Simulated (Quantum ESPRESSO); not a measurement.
# HoCd: parallel and opposed starts

Wanted: the moments of HoCd and the energy of each order that was tried.

Method: PBE with U = 7.5 eV on Ho f (atomic projectors); plane waves with SSSP 1.3 efficiency PBE potentials, no spin-orbit coupling, in Quantum ESPRESSO 7.5.

## 1. The starting structure

Symmetry: Pm-3m, No. 221, cubic system. Conventional cell: a = 3.705 Å, b = 3.705 Å, c = 3.705 Å, α = 90.00°, β = 90.00°, γ = 90.00°. Nearest to Ho lie 8 Cd at 3.21 Å. Nearest to Cd lie 8 Ho at 3.21 Å. Farther neighbours are not listed.

The cell comes from Materials Project 2023-11-01, a database of computed structures, and need not be the stable phase.

## 2. Start 1: ferro +

The signs are those of the starting moments on the seeded atoms, the atoms that are given a moment.

File pw.in:

```
&CONTROL
  calculation = 'scf'
  prefix = 'pwscf'
  outdir = './tmp'
  pseudo_dir = './pseudo'
  disk_io = 'nowf'
/
&SYSTEM
  ibrav = 0
  nat = 2
  ntyp = 2
  ecutwfc = 60
  ecutrho = 480
  nbnd = 26
  occupations = 'smearing'
  smearing = 'fd'
  degauss = 0.00367493
  nspin = 2
  starting_magnetization(1) = 0.1905
  starting_magnetization(2) = 0
/
&ELECTRONS
  conv_thr = 4d-09
  electron_maxstep = 150
  mixing_beta = 0.3
/
ATOMIC_SPECIES
Ho    164.9303 Ho.paw.z_21.atompaw.wentzcovitch.v1.2.upf
Cd    112.4140 Cd.pbe-dn-rrkjus_psl.0.3.1.UPF
CELL_PARAMETERS bohr
   7.0012927119    0.0000000000    0.0000000000
   0.0000000000    7.0012927119    0.0000000000
   0.0000000000    0.0000000000    7.0012927119
ATOMIC_POSITIONS crystal
Ho      0.5000000000    0.5000000000    0.5000000000
Cd      0.0000000000    0.0000000000    0.0000000000
K_POINTS automatic
8 8 8 0 0 0
HUBBARD {atomic}
U Ho-4f 7.5000
```

On the command line:

```
> OMP_NUM_THREADS=1 mpirun -n 4 pw.x -nk 4 -in pw.in > pw.out
```

Log:

```text
Program PWSCF v.7.5 starts

     file Ho.paw.z_21.atompaw.wentzcovitch.v1.2.upf: wavefunction(s)  6S 0P 5D 0D 4F 0F renormalized
     file Cd.pbe-dn-rrkjus_psl.0.3.1.UPF: wavefunction(s)  4D renormalized
     Message from routine setup:
     using ibrav=0 with symmetry is DISCOURAGED, use correct ibrav instead

     K-points division:     npool     =       4
     Subspace diagonalization in iterative solution of the eigenvalue problem:

     G-vector sticks info
     --------------------
     sticks:   dense  smooth     PW     G-vecs:    dense   smooth      PW
     Sum        1877     941    293                61037    21559    3695

     Using Slab Decomposition

     bravais-lattice index     =            0
     lattice parameter (alat)  =       7.0013  a.u.
     unit-cell volume          =     343.1901 (a.u.)^3
     number of atoms/cell      =            2
     number of atomic types    =            2
     number of electrons       =        33.00
     number of Kohn-Sham states=           26
     kinetic-energy cutoff     =      60.0000  Ry
     charge density cutoff     =     480.0000  Ry
     scf convergence threshold =      4.0E-09
     mixing beta               =       0.3000
     number of iterations used =            8  plain     mixing
     Exchange-correlation= PBE
                           (   1   4   3   4   0   0   0)
     Hubbard projectors: atomic
     Hubbard parameters of DFT+U (Dudarev formulation) in eV:
     U(Ho-4f) =  7.5000

     Internal variables: lda_plus_u =T, lda_plus_u_kind = 0

     Internal variables: orbital_resolved =F, hub_pot_fix =F, apply_U = F

     celldm(1)=   7.001293  celldm(2)=   0.000000  celldm(3)=   0.000000
     celldm(4)=   0.000000  celldm(5)=   0.000000  celldm(6)=   0.000000

     crystal axes: (cart. coord. in units of alat)
               a(1) = (   1.000000   0.000000   0.000000 )
               a(2) = (   0.000000   1.000000   0.000000 )
               a(3) = (   0.000000   0.000000   1.000000 )

     reciprocal axes: (cart. coord. in units 2 pi/alat)
               b(1) = (  1.000000  0.000000  0.000000 )
               b(2) = (  0.000000  1.000000  0.000000 )
               b(3) = (  0.000000  0.000000  1.000000 )

     PseudoPot. # 1 for Ho read from file:
     Ho.paw.z_21.atompaw.wentzcovitch.v1.2.upf
     Pseudo is Projector augmented-wave + core cor, Zval = 21.0
     Generated using ATOMPAW code
     Shape of augmentation charge: BESSEL
     Using radial grid of 1114 points,  8 beta functions with:
                l(1) =   0
                l(2) =   0
                l(3) =   1
                l(4) =   1
                l(5) =   2
                l(6) =   2
                l(7) =   3
                l(8) =   3
     Q(r) pseudized with 0 coefficients

     PseudoPot. # 2 for Cd read from file:
     Cd.pbe-dn-rrkjus_psl.0.3.1.UPF
     Pseudo is Ultrasoft + core correction, Zval = 12.0
     Generated using "atomic" code by A. Dal Corso  v.5.0.99 svn rev. 10869
     Using radial grid of 1239 points,  6 beta functions with:
                l(1) =   0
                l(2) =   0
                l(3) =   1
                l(4) =   1
                l(5) =   2
                l(6) =   2
     Q(r) pseudized with 0 coefficients

     atomic species   valence    mass     pseudopotential
     Ho               21.00   164.93030     Ho( 1.00)
     Cd               12.00   112.41400     Cd( 1.00)

     Starting magnetic structure
     atomic species   magnetization
     Ho              0.191
     Cd              0.000

     48 Sym. Ops., with inversion, found

   Cartesian axes

     site n.     atom                  positions (alat units)
         1        Ho     tau(   1) = (   0.5000000   0.5000000   0.5000000  )
         2        Cd     tau(   2) = (   0.0000000   0.0000000   0.0000000  )

     number of k points=    35  Fermi-Dirac smearing, width (Ry)=  0.0037
                       cart. coord. in units 2pi/alat
        k(    1) = (   0.0000000   0.0000000   0.0000000), wk =   0.0019531
        k(    2) = (   0.0000000   0.0000000   0.1250000), wk =   0.0117188
        k(    3) = (   0.0000000   0.0000000   0.2500000), wk =   0.0117188
        k(    4) = (   0.0000000   0.0000000   0.3750000), wk =   0.0117188
        k(    5) = (   0.0000000   0.0000000  -0.5000000), wk =   0.0058594
        [... 30 further k-points ...]

     Dense  grid:    61037 G-vectors     FFT dimensions: (  50,  50,  50)

     Smooth grid:    21559 G-vectors     FFT dimensions: (  36,  36,  36)

     Generating pointlists ...
     new r_m :   0.3572 (alat units)  2.5011 (a.u.) for type    1
     new r_m :   0.3572 (alat units)  2.5011 (a.u.) for type    2

     Initial potential from superposition of free atoms

     starting charge      32.9908, renormalised to      33.0000

     STARTING HUBBARD OCCUPATIONS:

     =================== HUBBARD OCCUPATIONS ===================
     ------------------------ ATOM    1 ------------------------
     Tr[ns(  1)] (up, down, total) =   7.00000  3.00000 10.00000
     Atomic magnetic moment for atom   1 =   4.00000
     [... lines left out ...]
     Number of occupied Hubbard levels =   10.0000

     Atomic wfc used for Hubbard projectors are NOT orthogonalized

     Starting wfcs are   41 randomized atomic wfcs
     Checking if some PAW data can be deallocated...

     Self-consistent Calculation

     iteration #  1     ecut=    60.00 Ry     beta= 0.30
     Davidson diagonalization with overlap
     ethr =  1.00E-02,  avg # of iterations =  4.3

     =================== HUBBARD OCCUPATIONS ===================
     ------------------------ ATOM    1 ------------------------
     Tr[ns(  1)] (up, down, total) =   7.00127  5.50254 12.50381
     Atomic magnetic moment for atom   1 =   1.49873
     [... lines left out ...]
     Number of occupied Hubbard levels =   12.5038

     total energy              =    -949.75252870 Ry
     estimated scf accuracy    <       2.69183148 Ry

     total magnetization       =     1.63 Bohr mag/cell
     absolute magnetization    =     1.65 Bohr mag/cell

     iteration #  2     ecut=    60.00 Ry     beta= 0.30
     Davidson diagonalization with overlap
     ethr =  8.16E-03,  avg # of iterations =  3.3

     total energy              =    -948.36159595 Ry
     estimated scf accuracy    <      36.90698756 Ry

     total magnetization       =     3.43 Bohr mag/cell
     absolute magnetization    =     3.52 Bohr mag/cell

     iteration #  3     ecut=    60.00 Ry     beta= 0.30
     Davidson diagonalization with overlap
     ethr =  8.16E-03,  avg # of iterations =  2.3

     total energy              =    -951.35688294 Ry
     estimated scf accuracy    <       0.30086214 Ry

     total magnetization       =     3.01 Bohr mag/cell
     absolute magnetization    =     3.02 Bohr mag/cell

     [... further iterations left out ...]

     iteration # 48     ecut=    60.00 Ry     beta= 0.30
     Davidson diagonalization with overlap
     ethr =  9.84E-09,  avg # of iterations =  2.0

     total energy              =    -951.80572371 Ry
     estimated scf accuracy    <       0.00000102 Ry

     total magnetization       =     3.90 Bohr mag/cell
     absolute magnetization    =     3.91 Bohr mag/cell

     iteration # 49     ecut=    60.00 Ry     beta= 0.30
     Davidson diagonalization with overlap
     ethr =  3.08E-09,  avg # of iterations =  2.0

     total energy              =    -951.80572395 Ry
     estimated scf accuracy    <       0.00000057 Ry

     total magnetization       =     3.90 Bohr mag/cell
     absolute magnetization    =     3.91 Bohr mag/cell

     iteration # 50     ecut=    60.00 Ry     beta= 0.30
     Davidson diagonalization with overlap
     ethr =  1.73E-09,  avg # of iterations =  2.0

     total energy              =    -951.80572408 Ry
     estimated scf accuracy    <       0.00000003 Ry

     total magnetization       =     3.90 Bohr mag/cell
     absolute magnetization    =     3.91 Bohr mag/cell

     iteration # 51     ecut=    60.00 Ry     beta= 0.30
     Davidson diagonalization with overlap
     ethr =  9.31E-11,  avg # of iterations =  2.9

     Magnetic moment per site  (integrated on atomic sphere of radius R)
     atom   1 (R=0.357)  charge= 18.9999  magn=  3.8415
     atom   2 (R=0.357)  charge= 11.1049  magn= -0.0017

     End of self-consistent calculation

     =================== HUBBARD OCCUPATIONS ===================
     ------------------------ ATOM    1 ------------------------
     Tr[ns(  1)] (up, down, total) =   7.00153  3.22436 10.22589
     Atomic magnetic moment for atom   1 =   3.77717
     [... lines left out ...]
     Number of occupied Hubbard levels =   10.2259

     [... lines left out ...]
     the Fermi energy is    12.8492 ev

!    total energy              =    -951.80572411 Ry
     estimated scf accuracy    <          9.5E-10 Ry
     smearing contrib. (-TS)   =      -0.00253815 Ry
     internal energy E=F+TS    =    -951.80318597 Ry

     The total energy is F=E-TS. E is the sum of the following terms:
     one-electron contribution =    -233.40815716 Ry
     hartree contribution      =     134.70377516 Ry
     xc contribution           =     -73.37107567 Ry
     ewald contribution        =    -294.80195149 Ry
     Hubbard energy            =       0.05012980 Ry
     one-center paw contrib.   =    -484.97590661 Ry

     total magnetization       =     3.90 Bohr mag/cell
     absolute magnetization    =     3.91 Bohr mag/cell

     convergence has been achieved in  51 iterations

=------------------------------------------------------------------------------=
   JOB DONE.
=------------------------------------------------------------------------------=
```

The job ended after 1.8 min (4 MPI ranks of Intel Xeon 6975P-C (Granite Rapids), shared host; peak memory 1 GiB).

Spin moment in the atom's sphere by atom:

```tsv
atom	spin moment in the atom's sphere (μB)
Ho1	3.84
Cd2	0.00
```

Numbers from this step:

* smearing term TS: 0.03453 eV
* magnetization: 3.896 μB
* absolute magnetization: 3.911 μB
* final state: ferromagnetic

## 3. Start 2: antiferro q=(0,0,1/2) +−

The cell is doubled to 4 atoms to hold this order. The wavevector q is in fractions of the reciprocal vectors of the crystal's primitive cell, as the cells of these inputs are built from it; moments change sign between cells as cos(2π q·R).

File pw.in:

```
&CONTROL
  calculation = 'scf'
  prefix = 'pwscf'
  outdir = './tmp'
  pseudo_dir = './pseudo'
  disk_io = 'nowf'
/
&SYSTEM
  ibrav = 0
  nat = 4
  ntyp = 3
  ecutwfc = 60
  ecutrho = 480
  nbnd = 43
  occupations = 'smearing'
  smearing = 'fd'
  degauss = 0.00367493
  nspin = 2
  starting_magnetization(1) = 0.1905
  starting_magnetization(2) = -0.1905
  starting_magnetization(3) = 0
/
&ELECTRONS
  conv_thr = 8d-09
  electron_maxstep = 150
  mixing_beta = 0.3
/
ATOMIC_SPECIES
Ho1   164.9303 Ho.paw.z_21.atompaw.wentzcovitch.v1.2.upf
Ho2   164.9303 Ho.paw.z_21.atompaw.wentzcovitch.v1.2.upf
Cd    112.4140 Cd.pbe-dn-rrkjus_psl.0.3.1.UPF
CELL_PARAMETERS bohr
   7.0012927119    0.0000000000    0.0000000000
   0.0000000000    7.0012927119    0.0000000000
   0.0000000000    0.0000000000   14.0025854238
ATOMIC_POSITIONS crystal
Ho1     0.5000000000    0.5000000000    0.2500000000
Ho2     0.5000000000    0.5000000000    0.7500000000
Cd      0.0000000000    0.0000000000    0.0000000000
Cd      0.0000000000    0.0000000000    0.5000000000
K_POINTS automatic
8 8 4 0 0 0
HUBBARD {atomic}
U Ho1-4f 7.5000
U Ho2-4f 7.5000
```

Log:

```text
     [... lines left out ...]
Program PWSCF v.7.5 starts
     [... lines left out ...]
     number of atoms/cell      =            4
     [... lines left out ...]
     number of electrons       =        66.00
     number of Kohn-Sham states=           43
     kinetic-energy cutoff     =      60.0000  Ry
     charge density cutoff     =     480.0000  Ry
     scf convergence threshold =      8.0E-09
     [... lines left out ...]
     16 Sym. Ops., with inversion, found ( 8 have fractional translation)
     [... lines left out ...]
     number of k points=    45  Fermi-Dirac smearing, width (Ry)=  0.0037
     [... lines left out ...]
     iteration #108     ecut=    60.00 Ry     beta= 0.30
     [... lines left out ...]
[key lines of the parts left out:]
total energy              =   -1903.28487075 Ry
total magnetization       =    -0.62 Bohr mag/cell
```

Run time: 14 min. Hardware: 4 MPI ranks; peak memory 2.1 GiB.

Residual by cycle:

cycle, log10 residual and a bar from the least value:
```
        1        2.1 ############################
       11        2.3 ##############################
       20        0.8 #################
       30        0.7 ################
       40        1.3 #####################
       49        0.9 ##################
       59       -0.1 #########
       68        0.0 ##########
       78       -1.1 
       88        0.0 ##########
       97       -0.2 ########
      107       -0.9 ##
```

The run was cut off at its time limit.

After 107 cycles the residual stands at 0.12.

## 4. Run 3 (antiferro q=(0,1/2,1/2) +−)

This order needs a doubled cell of 4 atoms.

Changes to pw.in since step 3:

```diff
@@ -33,11 +33,11 @@
    7.0012927119    0.0000000000    0.0000000000
-   0.0000000000    7.0012927119    0.0000000000
-   0.0000000000    0.0000000000   14.0025854238
+   0.0000000000   14.0025854238    0.0000000000
+   0.0000000000    7.0012927119    7.0012927119
 ATOMIC_POSITIONS crystal
-Ho1     0.5000000000    0.5000000000    0.2500000000
-Ho2     0.5000000000    0.5000000000    0.7500000000
+Ho1     0.5000000000    0.0000000000    0.5000000000
+Ho2     0.5000000000    0.5000000000    0.5000000000
 Cd      0.0000000000    0.0000000000    0.0000000000
-Cd      0.0000000000    0.0000000000    0.5000000000
+Cd      0.0000000000    0.5000000000    0.0000000000
 K_POINTS automatic
-8 8 4 0 0 0
+8 4 8 0 0 0
 HUBBARD {atomic}
```

Log:

```text
     [... lines left out ...]
Program PWSCF v.7.5 starts
     [... lines left out ...]
     number of atoms/cell      =            4
     [... lines left out ...]
     number of electrons       =        66.00
     number of Kohn-Sham states=           43
     kinetic-energy cutoff     =      60.0000  Ry
     charge density cutoff     =     480.0000  Ry
     scf convergence threshold =      8.0E-09
     [... lines left out ...]
     16 Sym. Ops., with inversion, found ( 8 have fractional translation)
     [... lines left out ...]
     number of k points=    45  Fermi-Dirac smearing, width (Ry)=  0.0037
     [... lines left out ...]
     iteration # 58     ecut=    60.00 Ry     beta= 0.30
     [... lines left out ...]
     Magnetic moment per site  (integrated on atomic sphere of radius R)
     atom   1 (R=0.357)  charge= 19.2714  magn=  3.0693
     atom   2 (R=0.357)  charge= 19.2713  magn= -3.0694
     atom   3 (R=0.357)  charge= 11.0732  magn= -0.0001
     atom   4 (R=0.357)  charge= 11.0732  magn= -0.0001
     [... lines left out ...]
     Tr[ns(  1)] (up, down, total) =   6.96096  3.93057 10.89153
     [... lines left out ...]
     Tr[ns(  2)] (up, down, total) =   3.93056  6.96095 10.89151
     [... lines left out ...]
     the Fermi energy is    12.5519 ev
!    total energy              =   -1903.66134266 Ry
     estimated scf accuracy    <          6.2E-09 Ry
     smearing contrib. (-TS)   =      -0.00181872 Ry
     [... lines left out ...]
     total magnetization       =    -0.00 Bohr mag/cell
     absolute magnetization    =     6.34 Bohr mag/cell
     convergence has been achieved in  58 iterations
```

The job ended after 9.1 min (4 MPI ranks; peak memory 2.1 GiB).

Spin moment in the atom's sphere by atom:

```tsv
atom	spin moment in the atom's sphere (μB)
Ho1	3.07
Ho2	-3.07
Cd3	0.00
Cd4	0.00
```

Numbers from this step:

| Item | Value |
| --- | --- |
| smearing term TS | 0.02474 eV |
| magnetization | 0 μB |
| absolute magnetization | 6.337 μB |
| final state | antiferromagnetic |

[end of part 1 of 2]

[Logs and program files are shortened in this print: banners, set-up blocks, solver, clock and traceback lines can be left out without a mark of their own.]

[Logs are printed without paths, hosts, clocks, repeated set-up lines and the standing remarks that a program may print on its own settings, such as how far it seeks lower states.]

[Hosts, paths, dates, database ids (printed as entryN), source tags and the programs' standing remarks are cut or masked in the printed files.]

[Where a cell is said to come from a database of computed structures, the database is the Materials Project.]
